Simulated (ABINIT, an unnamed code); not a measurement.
# A GW run on ScHO2 (P6_3/mmc) in ABINIT, with inputs changed, part 2 of 2

A base run on ScHO2 (P6_3/mmc), then changed inputs.

ABINIT 10.8.3; PBEsol and many-body steps on it, plane waves. Known limits of the many-body steps: not at the basis limit; coarse k mesh.

So far. Step 2 (Screening, 3×3×1 mesh, 78 bands, screening to 114.3 eV): Local fields lower ε∞ by 7 %. On a Γ-centred mesh this coarse the value itself is usually too large, while a short band sum pulls it down. Step 3 (Base): The gap on the mesh goes from 4.03 eV to 6.68 eV, a correction of +2.65 eV.

## (4) No symmetry in the self-energy

Level of this step: G0W0 on PBEsol, plane waves, norm-conserving pseudopotentials (ABINIT).

File run.abi:

```
acell 3*1.0 Angstrom
rprim 
  3.233532062406 -0.000000000001 0.000000000000
  -1.616766031202 2.800320909996 0.000000000000
  0.000000000000 0.000000000000 9.062126000000
ntypat 3
znucl 21 1 8
natom 8
typat 1 1 2 2 3 3 3 3
xred 
  0.000000000000 0.000000000000 0.500000000000
  0.000000000000 0.000000000000 0.000000000000
  0.666666666667 0.333333333333 0.750000000000
  0.333333333333 0.666666666667 0.250000000000
  0.666666666667 0.333333333333 0.615588000000
  0.666666666667 0.333333333333 0.884412000000
  0.333333333333 0.666666666667 0.115588000000
  0.333333333333 0.666666666667 0.384412000000
pp_dirpath "pseudos"
pseudos "Sc.upf, H.upf, O.upf"
ecut 36
ngkpt 3 3 1
nshiftk 1
shiftk 0 0 0
kptopt 1
chksymbreak 0
istwfk *1
occopt 1
irdwfk 1
optdriver 4
nband 78
gwcalctyp 0
ecutsigx 36
symsigma 0
nkptgw 2
kptgw 
  0.0000000000 0.0000000000 0.0000000000
  0.3333333333 0.0000000000 0.0000000000
bdgw 
  23 27
  23 26
ecuteps 4.2
irdscr 1
ppmodel 1
indata_prefix "in"
outdata_prefix "out"
tmpdata_prefix "tmp"
```

Command:

```console
OMP_NUM_THREADS=1 mpirun -n 4 abinit run.abi > log
```

What it wrote:

```text
.Version 10.8.3 of ABINIT. v10.8.2 released Aug 2026.

 Symmetries : space group P6_3/m m c (#194); Bravais hP (primitive hexag.)
[... echo of the input left out ...]
== DATASET  1 ==================================================================
-   mpi_nproc: 4, omp_nthreads: 1 (-1 if OMP is not activated)

--- !DatasetInfo
iteration_state: {dtset: 1, }
dimensions: {natom: 8, nkpt: 3, mband: 78, nsppol: 1, nspinor: 1, nspden: 1, mpw: 5730, }
cutoff_energies: {ecut:  36.0, pawecutdg:  -1.0, }
electrons: {nelect:   4.80000000E+01, charge:   0.00000000E+00, occopt:   1.00000000E+00, tsmear:   1.00000000E-02, }

 SIGMA: Calculation of the GW corrections

 Based on a program developped by R.W. Godby, V. Olevano, G. Onida, and L. Reining.
 Incorporated in ABINIT by V. Olevano, G.-M. Rignanese, and M. Torrent.
.Using double precision arithmetic ; gwpc =  8

[... cell and pseudopotentials left out ...]
--------------------------------------------------------------------------------

 ==== K-mesh for the wavefunctions ====
 Number of points in the irreducible wedge :     3
[... list of points left out ...]
 Together with 24 symmetry operations and time-reversal symmetry
 yields     9 points in the full Brillouin Zone.

 ==== Q-mesh for screening function ====
 Number of points in the irreducible wedge :     3
[... list of points left out ...]
 Together with 24 symmetry operations and time-reversal symmetry
 yields     9 points in the full Brillouin Zone.

 vcoul_init : cutoff-mode = AUXILIARY_FUNCTION
 q-points for optical limit:   1
     1)      0.000010    0.000020    0.000030
 setmesh: FFT mesh size selected  =    30x   30x   96
          total number of points  =        86400

 Number of electrons calculated from density =   48.0000; Expected =   48.0000
[...]
number of omega for Sigma on real axis              0
 max omega for Sigma on real axis  [eV]           0.00
 zcut for avoiding poles [eV]                     0.10

 EPSILON^-1 parameters (SCR file):
 dimension of the eps^-1 matrix on file            225
 dimension of the eps^-1 matrix used               225
 number of plane-waves for wavefunctions          5717
 number of bands                                    78
 number of q-points in IBZ                           3
 number of frequencies                               2
 number of real frequencies                          1
 number of imag frequencies                          1

 matrix elements of self-energy operator (all in [eV])

 Perturbative Calculation

--- !SelfEnergy_ee
iteration_state: {dtset: 1, }
kpoint     : [   0.000,    0.000,    0.000, ]
spin       : 1
KS_gap     :    4.673
QP_gap     :    7.198
Delta_QP_KS:    2.526
data: !SigmaeeData |
     Band     E0 <VxcDFT>   SigX SigC(E0)      Z dSigC/dE  Sig(E)    E-E0       E
       23   3.065 -19.959 -25.481   5.075   0.783  -0.277 -20.309  -0.350   2.715
       24   3.065 -19.959 -25.481   5.071   0.783  -0.277 -20.312  -0.353   2.712
       25   7.738 -15.155  -7.946  -4.531   0.811  -0.233 -12.983   2.172   9.910
[...]
--- !SelfEnergy_ee
iteration_state: {dtset: 1, }
kpoint     : [   0.333,    0.000,    0.000, ]
spin       : 1
KS_gap     :    4.082
QP_gap     :    6.677
Delta_QP_KS:    2.595
data: !SigmaeeData |
     Band     E0 <VxcDFT>   SigX SigC(E0)      Z dSigC/dE  Sig(E)    E-E0       E
[...]
25   7.090 -15.846  -8.551  -4.441   0.815  -0.227 -13.520   2.326   9.416
       26   7.838 -17.582 -10.046  -4.401   0.804  -0.243 -15.060   2.522  10.360

== END DATASET(S) ==============================================================
================================================================================

 -outvars: echo values of variables after computation  --------
           etotal      0.0000000000E+00
            nband          78
             nkpt           3
          spgroup         194
 [... the other variables as echoed above ...]

 Calculation completed.
```

Numbers from this step:

```
G0W0 gap on the points computed              : 6.677 eV
starting gap on the mesh                     : 4.026 eV
k of the valence top                         : 0.3333, 0, 0
k of the conduction bottom                   : 0.3333, 0, 0
Z at the valence top                         : 0.787
Z at the conduction bottom                   : 0.815
least direct G0W0 gap on the computed points : 6.677 eV
```

Against G0W0 in ABINIT (3×3×1 mesh, 78 bands, screening to 114.3 eV, Godby-Needs plasmon pole), the gap moves by +0.001 eV.

## (5) Contour deformation on a plasmon-pole file

run.abi, as its differences from that of step 4:

```diff
@@ -31,5 +31,5 @@
 nband 78
-gwcalctyp 0
+gwcalctyp 2
 ecutsigx 36
-symsigma 0
+symsigma 1
 nkptgw 2
@@ -43,3 +43,2 @@
 irdscr 1
-ppmodel 1
 indata_prefix "in"
```

What it wrote:

```text
.Version 10.8.3 of ABINIT. v10.8.2 released Aug 2026.

 Symmetries : space group P6_3/m m c (#194); Bravais hP (primitive hexag.)
================================================================================
 Values of the parameters that define the memory need of the present run
     intxc =       0    ionmov =       0      iscf =       7    lmnmax =       6
     lnmax =       6     mgfft =      96  mpssoang =       3    mqgrid =    4626
     natom =       8  nloc_mem =       1    nspden =       1   nspinor =       1
    nsppol =       1      nsym =      24    n1xccc =    2501    ntypat =       3
    occopt =       1   xclevel =       2
-    mband =          78        mffmem =           1         mkmem =           1
       mpw =        5730          nfft =      124416          nkpt =           3
================================================================================
  Rough estimation (10% accuracy) of disk space for files :
================================================================================

--------------------------------------------------------------------------------
------------- Echo of variables that govern the present computation ------------
--------------------------------------------------------------------------------
 -outvars: echo values of preprocessed input variables --------
            acell      1.8897261259E+00  1.8897261259E+00  1.8897261259E+00 Bohr

             bdgw          23      27      23      26
      chksymbreak           0
             ecut      3.60000000E+01 Hartree
          ecuteps      4.20000000E+00 Hartree
         ecutsigx      3.60000000E+01 Hartree
          ecutwfn      3.60000000E+01 Hartree
-          fftalg         312
        gwcalctyp           2
           irdscr           1
[...]
setmesh: FFT mesh size selected  =    30x   30x   96
          total number of points  =        86400

 Number of electrons calculated from density =   48.0000; Expected =   48.0000
 average of density, n =  0.086682
 r_s =    1.4017
 omega_plasma =   28.4001 [eV]

 === KS Band Gaps ===
  >>>> For spin  1
   Minimum direct gap =   4.0817 [eV], located at k-point      :   0.3333  0.0000  0.0000
   Fundamental gap    =   4.0254 [eV], Top of valence bands at :   0.0000  0.0000  0.0000
                                       Bottom of conduction at :   0.3333  0.0000  0.0000
 SIGMA fundamental parameters:
 CONTOUR DEFORMATION
 number of plane-waves for SigmaX                 5717
 number of plane-waves for SigmaC and W            225
 number of plane-waves for wavefunctions          5717
 number of bands                                    78
 number of independent spin polarizations            1
 number of spinorial components                      1
 number of k-points in IBZ                           3
 number of q-points in IBZ                           3
 number of symmetry operations                      24
 number of k-points in BZ                            9
 number of q-points in BZ                            9
 number of frequencies for dSigma/dE                 9
 frequency step for dSigma/dE [eV]                0.25
 number of omega for Sigma on real axis              0
 max omega for Sigma on real axis  [eV]           0.00
 zcut for avoiding poles [eV]                     0.10

 EPSILON^-1 parameters (SCR file):
 dimension of the eps^-1 matrix on file            225
 dimension of the eps^-1 matrix used               225
 number of plane-waves for wavefunctions          5717
 number of bands                                    78
 number of q-points in IBZ                           3
 number of frequencies                               2
 number of real frequencies                          1
 number of imag frequencies                          1

 matrix elements of self-energy operator (all in [eV])

 Perturbative Calculation

--- !ERROR
message: |
    Fatal error

--- !ERROR
message: |
    Fatal error

--- from the log ---
Fatal error
```

The run stopped with an error.

The fault put into this input: contour deformation on a plasmon-pole file.

## (6) Side by side

```
                           run   mesh  bands  screening cutoff (eV)  DFT gap (eV)  gap on the mesh (eV)  direct (eV)  ε∞ used
                          base  3×3×1     78                  114.3         4.026                 6.676        6.676     4.12
no symmetry in the self-energy  3×3×1     78                  114.3         4.026                 6.677        6.677     4.12
```

## (7) Outcome

```yaml
base: 6.676 eV
no_symmetry_in_the_self_energy: 6.677 eV
known_limits: not at the basis limit; coarse k mesh
```

**Reading.** No symmetry in the self-energy: +0.001 eV against base (keys changed: symsigma). Bands and cutoff are finite, so the gap is not at the basis limit. The miss can reach some tenths of an eV and take either sign; the mesh is an error of its own. In the G0W0 runs levels were corrected at 2 k points alone, so a gap called «on the mesh» is the least over those, and an edge elsewhere would be missed. A denser mesh or path gives a starting gap of 3.69 eV: the GW mesh misses a band edge, so its gaps are not the fundamental one. The 3×3×1 mesh is coarse for this cell, which bears on the long-range parts of exchange and screening.

[Paths, hosts, dates, memory and timing lines, banners, echoed tables and standing remarks are left out of the program output.]

[Logs are printed without paths, hosts, clocks, repeated set-up lines and the standing remarks that a program may print on its own settings, such as how far it seeks lower states.]

[Runs of the session that timed out or met a known fault of the program may be left out.]

[Hosts, paths, dates, database ids (printed as entryN), source tags and the programs' standing remarks are cut or masked in the printed files.]

[G0W0 gaps are taken among the corrected bands and points alone; a level outside them can change the order at an edge.]

[Where the unnamed code stands beside ABINIT at settings called matched, ABINIT's density can come from a denser mesh and the files from another edition; pairs whose starting gaps differed by over 0.03 eV were left out, so agreement reads better than it is.]
